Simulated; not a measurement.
# Al2O3 (R-3c):V_O-Zn_Al, thermodynamic levels from a 80-atom cell

Charge states of V_O-Zn_Al in Al2O3 (R-3c), set against the band edges. Model: a cell of 80 host atoms with 1 site emptied and Zn put on another atom's site.

Calculated with an electronic-structure code; place-levels on PBEsol runs: charge-transition levels and formation energies with image-charge correction and potential alignment at the atomic sites; PAW set soft_1.

**Measured values to reproduce.**

“Multi-petahertz electron interference in Cr:Al2O3 solid-state material” (2018, pmc:5906618) quotes from earlier work for Al2O3, alpha (corundum) (high-purity reference sample): band gap (optical band gap of host from absorption) 8.7 eV [literature value quoted for a high-purity sample; optical absorption edge, temperature …].

### 1. The structure

The cell holds 79 atoms: 31 Al, 1 Zn and 47 O. Its edges and angles: a = 10.278 Å, b = 10.278 Å, c = 10.278 Å, α = 55.3°, β = 55.3°, γ = 55.3°. It derives from Al2O3 (space group R-3c). Nearest the centre at fractional (0.526, 0.352, 0.449): Zn2 at 0.93 Å, O18 at 2.13 Å, O47 at 2.19 Å, Al52 at 2.24 Å, O20 at 2.24 Å, O26 at 2.24 Å, Al41 at 2.47 Å, Al53 at 2.69 Å.

Structure file:

```xyz
79
Lattice="4.7733 2.7559 8.6752 -4.7733 2.7559 8.6752 0.0000 -5.5117 8.6752" Properties=species:S:1:pos:R:3 pbc="T T T"
Al    0.0000    0.0000    8.4317
Zn    0.0000    0.0000   11.0876
Al    0.0000    0.0000    1.9253
Al    0.0000    0.0000    4.5811
O     0.9268   -1.3779    5.4220
O     1.6567    0.1137    7.5908
O    -1.6567   -0.1137    5.4220
O     0.7299    1.4916    5.4220
O    -0.7299   -1.4916    7.5908
O    -0.9268    1.3779    7.5908
Al    0.0000   -2.7559   12.7694
Al    0.0000   -2.7559   15.4252
Al    0.0000   -2.7559    6.2629
Al    0.0000   -2.7559    8.9188
O     0.9268   -4.1338    9.7597
O     1.6567   -2.6422   11.9285
O    -1.6567   -2.8696    9.7597
O     0.7299   -1.2642    9.7597
O    -0.7299   -4.2475   11.9285
O    -0.9268   -1.3779   11.9285
Al   -2.3867    1.3779   12.7694
Al   -2.3867    1.3779   15.4252
Al   -2.3867    1.3779    6.2629
Al   -2.3867    1.3779    8.9188
O    -1.4598    0.0000    9.7597
O    -0.7299    1.4916   11.9285
O    -4.0434    1.2642    9.7597
O    -1.6567    2.8696    9.7597
O    -3.1166   -0.1137   11.9285
O    -3.3135    2.7559   11.9285
Al   -2.3867   -1.3779   17.1070
Al   -2.3867   -1.3779   19.7628
Al   -2.3867   -1.3779   10.6005
Al   -2.3867   -1.3779   13.2564
O    -1.4598   -2.7559   14.0973
O    -0.7299   -1.2642   16.2661
O    -4.0434   -1.4916   14.0973
O    -1.6567    0.1137   14.0973
O    -3.1166   -2.8696   16.2661
O    -3.3135    0.0000   16.2661
Al    2.3867    1.3779   12.7694
Al    2.3867    1.3779   15.4252
Al    2.3867    1.3779    6.2629
Al    2.3867    1.3779    8.9188
O     3.3135    0.0000    9.7597
O     4.0434    1.4916   11.9285
O     0.7299    1.2642    9.7597
O     3.1166    2.8696    9.7597
O     1.4598    2.7559   11.9285
Al    2.3867   -1.3779   17.1070
Al    2.3867   -1.3779   19.7628
Al    2.3867   -1.3779   10.6005
Al    2.3867   -1.3779   13.2564
O     3.3135   -2.7559   14.0973
O     4.0434   -1.2642   16.2661
O     0.7299   -1.4916   14.0973
O     3.1166    0.1137   14.0973
O     1.6567   -2.8696   16.2661
O     1.4598    0.0000   16.2661
Al    0.0000    2.7559   17.1070
Al    0.0000    2.7559   19.7628
Al    0.0000    2.7559   10.6005
Al    0.0000    2.7559   13.2564
O     0.9268    1.3779   14.0973
O     1.6567    2.8696   16.2661
O    -1.6567    2.6422   14.0973
O     0.7299    4.2475   14.0973
O    -0.7299    1.2642   16.2661
O    -0.9268    4.1338   16.2661
Al    0.0000    0.0000   21.4446
Al    0.0000    0.0000   24.1004
Al    0.0000    0.0000   14.9382
Al    0.0000    0.0000   17.5940
O     0.9268   -1.3779   18.4349
O     1.6567    0.1137   20.6037
O    -1.6567   -0.1137   18.4349
O     0.7299    1.4916   18.4349
O    -0.7299   -1.4916   20.6037
O    -0.9268    1.3779   20.6037
```

The host's dielectric constants go in as inputs: (3.29, 3.29, 3.26) for the electrons alone, (9.66, 9.66, 11.75) with the ions, from a response run on this crystal (DFPT, PBEsol) at that run's own cell.

The cell's shortest repeat is 9.5 Å.

### 2. The runs of each charge state

A transition level is the Fermi level at which two charge states cost the same, so each charge needs its own total energy, at its own relaxed structure.

Each atom starts 0.05 Å or so off its site in a random direction. Forces are taken at one point at (¼, ¼, ¼). The cell holds 1 electron more than the neutral one, with a uniform background that keeps it neutral on the whole.

The sampling was tested on the host first: at the k-points planned (1x1x1 shifted 0.25 0.25 0.25) its energy lies 0.004 eV an atom from the dense-mesh value, under the bound of 0.02 eV set for this test; that bounds the host's error, not the defect's.

One state's input; the others differ in charge, spin, start and seed, and in occupations where the table says so.

File qm1.relax/input.yaml:

```yaml
crystal:
  lattice:
    - [2.38665266, 1.37793456, 4.33762254]
    - [-2.38665266, 1.37793456, 4.33762254]
    - [0.0, -2.75586912, 4.33762254]
  atoms:
    - { symbol: Al, position: [0.6479532, 0.6479532, 0.6479532] }
    - { symbol: Al, position: [0.8520468, 0.8520468, 0.8520468] }
    - { symbol: Al, position: [0.1479532, 0.1479532, 0.1479532] }
    - { symbol: Al, position: [0.3520468, 0.3520468, 0.3520468] }
    - { symbol: O, position: [0.44416831, 0.05583169, 0.75] }
    - { symbol: O, position: [0.94416831, 0.25, 0.55583169] }
    - { symbol: O, position: [0.05583169, 0.75, 0.44416831] }
    - { symbol: O, position: [0.75, 0.44416831, 0.05583169] }
    - { symbol: O, position: [0.25, 0.55583169, 0.94416831] }
    - { symbol: O, position: [0.55583169, 0.94416831, 0.25] }
  supercell: [2, 2, 2]
  defects: [{ vacancy: 48 }, { substitution: { at: 1, symbol: Zn } }]
total_charge: -1
basis:
  ecutwfc: 420
  xc_grid: 2
hamiltonian:
  xc: pbesol
  pseudopotentials: { kind: paw, paw: { folder: soft_1 }, xc_functional: pbe }
kpoints:
  mp_grid: { grid: [1, 1, 1], shift: [0.25, 0.25, 0.25] }
scf:
  occupations: { method: fixed }
  max_iter: 60
output:
  forces: true
  charged_corrections:
    epsilon: [3.29, 3.29, 3.26]
    static_epsilon: [9.66, 9.66, 11.75]
    defect_position: [0.525512, 0.35197, 0.449054]
relax:
  f_tol: 0.02
  max_steps: 80
  random_displacement: { amplitude: 0.05, seed: 2899 }
checkpoint:
  write: "../qm1.relax.run"
  compress: false
  write_wavefunctions: true
  write_every: 100000
```

The run is started by

```bash
$ dft run input.yaml --threads 4 --pin off --max-ram 7536MiB --backend cpu --events-out ev --progress --plain --runs-dir out
```

The relaxed structure is kept and the sampling changed to a 2×2×2 shifted mesh.

The run of this state that the levels use, under PBEsol:

File qm1.point/input.yaml:

```yaml
crystal:
  checkpoint: "../qm1.relax.run"
  host: checkpoint
total_charge: -1
basis:
  ecutwfc: 420
  xc_grid: 2
hamiltonian:
  xc: pbesol
  pseudopotentials: { kind: paw, paw: { folder: soft_1 }, xc_functional: pbe }
kpoints:
  mp_grid: { grid: [2, 2, 2], shift: [0.5, 0.5, 0.5] }
scf:
  occupations: { method: fermi_dirac, width: 0.01 }
  max_iter: 60
output:
  forces: true
  eigenvalues: true
  charged_corrections:
    epsilon: [3.29, 3.29, 3.26]
    static_epsilon: [9.66, 9.66, 11.75]
    defect_position: [0.525512, 0.35197, 0.449054]
  eigenstates: { localisation: true }
  populations: true
  band_densities: [{ bands: [v1, v1] }, { bands: [c1, c1] }]
  write_density: true
  write_potential: true
  volumetric_format: npy
checkpoint:
  read: "../qm1.relax.run"
  write: "../qm1.point.run"
  compress: false
  write_wavefunctions: false
  write_every: 100000
```

Relaxations under PBEsol at one point at (¼, ¼, ¼); times on 4 threads of Arm Neoverse V1, shared host:

```csv
charge,moment (μB),occupations,outcome,steps,largest displacement against the far atoms (Å),time
−1,0,fixed,converged,10,0.72,93 s
−1,2,fixed,converged,14,0.34,4.2 min
0,1,fixed,converged,7,0.31,2 min
+1,0,fixed,converged,7,0.28,66 s
+1,2,fixed,converged,6,0.17,2.1 min
+2,1,fixed,not converged,-,-,80 s
+2,1,fermi-dirac,converged,7,0.28,2.8 min
```

Single points under PBEsol at a 2×2×2 shifted mesh; times on 4 threads of Arm Neoverse V1, shared host:

```csv
charge,moment (μB),occupations,outcome,time
−1,0,fermi-dirac,converged,77 s
−1,2,fermi-dirac,converged,2.5 min
0,1,fermi-dirac,converged,2.9 min
+1,0,fermi-dirac,converged,69 s
+1,2,fermi-dirac,converged,2.5 min
+2,1,fermi-dirac,converged,2.5 min
```

Distances (Å) from the ideal centre to the nearest atoms after relaxation with PBEsol:

```csv
charge,moment (μB),1.,2.,3.,4.,5.,6.
−1,0,Zn 0.37,O 2.22,Al 2.26,O 2.27,O 2.29,O 2.31
−1,2,Zn 0.62,Al 2.26,O 2.29,O 2.31,O 2.36,O 2.36
0,1,Zn 0.67,O 2.19,O 2.25,O 2.33,Al 2.33,O 2.34
+1,0,Zn 1.00,O 2.18,O 2.22,O 2.34,O 2.35,Al 2.40
+1,2,Zn 0.78,O 2.18,O 2.24,O 2.31,O 2.33,Al 2.34
+2,1,Zn 1.03,O 2.14,O 2.21,O 2.31,O 2.32,Al 2.41
```

### 3. Levels against the band edges, PBEsol

A charged cell interacts with its images and the background, and its potential has another zero than the host's. place-levels removes the first by a point-charge model, screened by the static dielectric constant since the ions have relaxed around the charge, and the second by comparing potentials at atoms far from the defect.

The host is a run of the defect-free crystal in the same cutoffs, grids and k-points, so that basis and sampling errors cancel in part in the differences. The host is run in a cell of 10 atoms on a matching mesh. Its band edges are searched through the zone by a band path, so the gap is smaller than, or equal to, that on the mesh. Chemical potentials are energies per atom of O (O2 molecule), Al (fcc) and Zn (hcp), run with the same functional and cutoff.

File levels.point.yaml:

```yaml
host:
  run: host.point.run
states: [qm1.point.run, qm1_M2.point.run, q0_M1.point.run, qp1.point.run, qp1_M2.point.run, qp2_M1.point.run]
geometry_from:
  qm1.point.run: qm1.relax.run
  qm1_M2.point.run: qm1_M2.relax.run
  q0_M1.point.run: q0_M1.relax.run
  qp1.point.run: qp1.relax.run
  qp1_M2.point.run: qp1_M2.relax.run
  qp2_M1.point.run: qp2_M1.relax_smeared.run
  host.point.run: host.relax.run
chemical_potentials:
  O:
    energy: -558.291301
    dataset: <sha256 of the dataset>
  Al:
    energy: -524.554572
    dataset: <sha256 of the dataset>
  Zn:
    energy: -3280.905506
    dataset: "<sha256 of the dataset>"
epsilon: [3.29, 3.29, 3.26]
static_epsilon: [9.66, 9.66, 11.75]
vertical:
  - { from: qm1.point.run, to: qm1.point_neutral.run }
  - { from: qm1_M2.point.run, to: qm1_M2.point_neutral.run }
  - { from: qp1.point.run, to: qp1.point_neutral.run }
  - { from: qp1_M2.point.run, to: qp1_M2.point_neutral.run }
  - { from: qp2_M1.point.run, to: qp2_M1.point_neutral.run }
```

The run is started by

```bash
$ dft place-levels levels.point.yaml -- --threads 4 --pin off --max-ram 7536MiB
```

Numbers of over 12 decimals in the logs are rounded to 6 here.

What it wrote:

```text
[... repeated set-up lines and file paths are left out, and long positions are rounded to six places ...]
(+2/+1) 0.000 eV above the valence edge (-0.195 eV without the band-filling correction), 6.038 eV under the conduction edge
(+1/0) 2.727 eV above the valence edge, 3.311 eV under the conduction edge
(0/-1) 2.753 eV above the valence edge, 3.285 eV under the conduction edge
formation energy of charge +2: +6.981 eV with the Fermi level at the valence edge
formation energy of charge +1: +6.981 eV with the Fermi level at the valence edge
formation energy of charge 0: +9.708 eV with the Fermi level at the valence edge
formation energy of charge -1: +12.461 eV with the Fermi level at the valence edge
vertical -1 to 0: no energy, since no alignment is typed
  the change from vertical[0].from (qm1.point.run) to vertical[0].to (qm1.point_neutral.run): by its potential at epsilon [3.29, 3.29, 3.26] it stands at 0.610 0.300 0.468, with an rms radius of about 1.9 Å (1.1 1.1 1.1 Å across the planes of the cell's [...]
vertical -1 to 0: no energy, since no alignment is typed
  the change from vertical[1].from (qm1_M2.point.run) to vertical[1].to (qm1_M2.point_neutral.run): by its potential at epsilon [3.29, 3.29, 3.26] it stands at 0.617 0.273 0.473, with an rms radius of about 2.1 Å (1.6 1.0 1.0 Å across the planes of the cell's [...]
vertical +1 to 0: no energy, since no alignment is typed
  the change from vertical[2].from (qp1.point.run) to vertical[2].to (qp1.point_neutral.run): by its potential at epsilon [3.29, 3.29, 3.26] it stands at 0.623 0.292 0.459, with an rms radius of about 1.7 Å (1.0 1.0 0.9 Å across the planes of the cell's [...]
vertical +1 to 0: no energy, since no alignment is typed
[...]
of states[4] (qp1_M2.point.run): it parts from the run at its places by a charge that spreads by about 1.9 Å along one vector (1.4 Å or more is wide), by its potential at epsilon [3.29, 3.29, 3.26], taken for that of held ions (one typed too small widens [...]
  of states[1] (qm1_M2.point.run): it parts from the run at its places by a charge that spreads by about 1.6 Å along one vector (1.4 Å or more is wide), by its potential at epsilon [3.29, 3.29, 3.26], taken for that of held ions (one typed too small widens [...]
  of vertical[0].from (qm1.point.run): its displacements don't fall off away from the defect: farther atoms stand 0.013 Å off the host's places. [...]
  of vertical[0].to (qm1.point_neutral.run): its displacements don't fall off away from the defect: farther atoms stand 0.013 Å off the host's places. [...]
  of vertical[1].from (qm1_M2.point.run): its displacements don't fall off away from the defect: farther atoms stand 0.017 Å off the host's places. [...]
  of vertical[1].to (qm1_M2.point_neutral.run): its displacements don't fall off away from the defect: farther atoms stand 0.017 Å off the host's places. [...]
  of vertical[2].from (qp1.point.run): its displacements don't fall off away from the defect: farther atoms stand 0.029 Å off the host's places. [...]
  of vertical[2].to (qp1.point_neutral.run): its displacements don't fall off away from the defect: farther atoms stand 0.029 Å off the host's places. [...]
  of vertical[3].from (qp1_M2.point.run): its displacements don't fall off away from the defect: farther atoms stand 0.016 Å off the host's places. [...]
  of vertical[3].to (qp1_M2.point_neutral.run): its displacements don't fall off away from the defect: farther atoms stand 0.016 Å off the host's places. [...]
  of vertical[4].from (qp2_M1.point.run): its displacements don't fall off away from the defect: farther atoms stand 0.03 Å off the host's places. [...]
  of vertical[4].to (qp2_M1.point_neutral.run): its displacements don't fall off away from the defect: farther atoms stand 0.03 Å off the host's places. [...]
```

The job ended after 0.81 s (4 threads of Arm Neoverse V1, shared host).

Levels between the charges placed, in eV above the valence top:

```csv
,gap (eV),(+2/+1),(+1/0),(0/−1)
PBEsol,6.04,0.00,2.73,2.75
```

Corrections by state:

```csv
charge,moment (μB),image terms and alignment (eV),band filling (eV),ε used,"over the lowest of its charge, as the program ranks them, band filling apart (eV)"
+2,1.0,0.665,-0.195,"principal values (9.66, 9.66, 11.75)",0.000
+1,0.0,0.133,-,"principal values (9.66, 9.66, 11.75)",0.000
0,1.0,0.000,-,-,0.000
−1,0.0,0.287,-,"principal values (9.66, 9.66, 11.75)",0.000
+1,2.0,0.128,-,"principal values (9.66, 9.66, 11.75)",2.543
−1,2.0,0.298,-,"principal values (9.66, 9.66, 11.75)",3.833
```

The charged structures listed were also run neutral, and place-levels reads from each pair, by the potential or the spins, how wide the charge is by which they differ; that can be the carrier of either run.

```csv
charge,rms radius (Å),spread where it is widest against the cell (Å),wide from (Å),reading
+2,2.4,1.41,1.36,wide
+1,1.7,1.03,1.36,narrow
−1,1.9,1.14,1.36,narrow
```

The neutral runs of these pairs need not share the spin of the lowest neutral state, and very wide values only mean spread over the cell.

From the program's caveats on the states, each cut to its opening words:

- charge +2 (1 μB): it parts from the run at its places by a charge that spreads by about 1.4 Å along one vector (1.4 Å or more is wide), by its potential at epsilon [3.29, 3.29, [...]
- charge +2 (1 μB): a band-filling correction moves a carrier to the host's band edge, which changes its energy by -0.195 eV
- charge +2 (1 μB): its displacements don't fall off away from the defect: farther atoms stand 0.03 Å off the host's places
- charge +1: its displacements don't fall off away from the defect: farther atoms stand 0.029 Å off the host's places
- charge 0 (1 μB): its displacements don't fall off away from the defect: farther atoms stand 0.018 Å off the host's places
- charge −1: its displacements don't fall off away from the defect: farther atoms stand 0.013 Å off the host's places
- charge +1 (2 μB): it parts from the run at its places by a charge that spreads by about 1.9 Å along one vector (1.4 Å or more is wide), by its potential at epsilon [3.29, 3.29, [...]
- charge +1 (2 μB): the far atoms show a dipole or second moment of the defect's charge, for which the correction takes or leaves out 0.059 eV: further moments aren't read, and [...]
- charge +1 (2 μB): its displacements don't fall off away from the defect: farther atoms stand 0.016 Å off the host's places
- charge +1 (2 μB): its moments are held at its close (magnetization.spin_locking), by a field of 1.106 eV a Bohr magneton, and its energy and levels are of the state that this [...]
- charge −1 (2 μB): it parts from the run at its places by a charge that spreads by about 1.6 Å along one vector (1.4 Å or more is wide), by its potential at epsilon [3.29, 3.29, [...]
- charge −1 (2 μB): its displacements don't fall off away from the defect: farther atoms stand 0.017 Å off the host's places
- charge −1 (2 μB): its moments are held at its close (magnetization.spin_locking), by a field of 1.344 eV a Bohr magneton, and its energy and levels are of the state that this [...]

The host's formation energy from the elements is -3.093 eV per atom; it sets how far the chemical potentials can move.

Limit set by the element alone; other compounds of these elements are not counted. Chemical potentials from the elements' reference states: Al 0.00 eV, O -5.15 eV, Zn 0.00 eV. Formation energy by charge state (Al-rich; gap 6.04 eV):

```csv
charge,at valence top (eV),at conduction bottom (eV),correction included (eV)
+2,1.83,13.90,0.47
+1,1.83,7.86,0.13
0,4.55,4.55,0.00
−1,7.31,1.27,0.29
```

```
Fermi level (eV)  lowest formation energy (eV)
            0.00                          1.83
            0.55                          2.37
            1.10                          2.92
            1.65                          3.47
            2.19                          4.02
            2.74                          4.55
            3.30                          4.01
            3.84                          3.46
            4.39                          2.91
            4.94                          2.37
            5.49                          1.82
            6.04                          1.27
```

Limit set by the element alone; other compounds of these elements are not counted. Chemical potentials from the elements' reference states: O 0.00 eV, Al -7.73 eV, Zn 0.00 eV. Formation energies (O-rich), with the Fermi level at the valence top and at the conduction bottom (gap 6.04 eV):

```csv
charge,at valence top (eV),at conduction bottom (eV),correction included (eV)
+2,-0.75,11.32,0.47
+1,-0.75,5.29,0.13
0,1.98,1.98,0.00
−1,4.73,-1.31,0.29
```

(Fermi level (eV), lowest formation energy (eV)): (0.00, -0.75), (0.55, -0.20), (1.10, 0.35), (1.65, 0.89), (2.19, 1.44), (2.74, 1.98), (3.30, 1.43), (3.84, 0.88), (4.39, 0.34), (4.94, -0.21), (5.49, -0.76), (6.04, -1.31)

### 4. Summary of results

```yaml
gap_of_the_host: 6.04 eV (PBEsol)
level_plus_2_plus_1: 0.00 eV above the valence top (-0.19 eV above the valence top without the band-filling term)
level_plus_1_over_0: 2.73 eV above the valence top
level_0_minus_1: 2.75 eV above the valence top
lowest_of_the_charges_placed_just_above_the_valence_top_0p02_ev: +1
lowest_of_the_charges_placed_just_below_the_conduction_bottom_0p02_ev: −1
lowest_formation_energy_at_mid_gap_of_the_charges_run_al_rich: 4.29 eV
lowest_formation_energy_at_mid_gap_of_the_charges_run_o_rich: 1.71 eV
```

In words: Of the charges placed (−1, 0, +1 and +2), the lowest changes at 2.73 eV (+1/0) and 2.75 eV (0/−1) above the valence top, in a gap of 6.04 eV. Charges below −1 were not placed, so these runs say nothing of levels that involve them. States placed: +2 at 1 μB; +1 at 0 μB and 2 μB; 0 at 1 μB; −1 at 0 μB and 2 μB. Other spin states or structures, where not listed, weren't placed. The program finds carriers beyond a band edge of the host and adds a band-filling term at charge +2 (-0.19 eV); steps to such a charge show no bound level, and a defect level inside a band would be read the same way. Zn is taken at its element; compounds, which aren't counted here, bound the chemical potentials and would shift these formation energies. Limits: PBEsol makes the gap too small and tends to spread out bound carriers; where a gas molecule sets a chemical potential or the host's formation energy, its binding is uncorrected; force components of up to 0.14 eV/Å remain in a run at the final settings.

Calculation against experiment:

| quantity | measured | PBEsol |
| --- | --- | --- |
| band gap (least gap of the host; the measured gap is an optical one, which needn't be the least gap) (eV) | 8.7 | 6.04 (-2.66 eV) |

Measured values from pmc:5906618 (2018).

Verdict: The band gap is off by -2.66 eV: a clear miss. Local and semilocal functionals usually give gaps below the measured ones. An optical gap can lie under the band gap by the exciton's binding. Zero-point and thermal motion shift the measured gap.

[Logs are printed without paths, hosts, clocks, repeated set-up lines and the standing remarks that a program may print on its own settings, such as how far it seeks lower states.]

[Hosts, paths, dates, database ids (printed as entryN), source tags and the programs' standing remarks are cut or masked in the printed files.]

[Where a table of states has a column of steps, it counts the stored structures, which are thinned; the runs took as many ionic steps or more.]

[A defect's name tells the site on which it was built; relaxed atoms can leave that site.]

[For some hosts the program warned that the k-mesh of the response run may be too coarse for force constants and the static dielectric constant; such warnings are not shown here.]
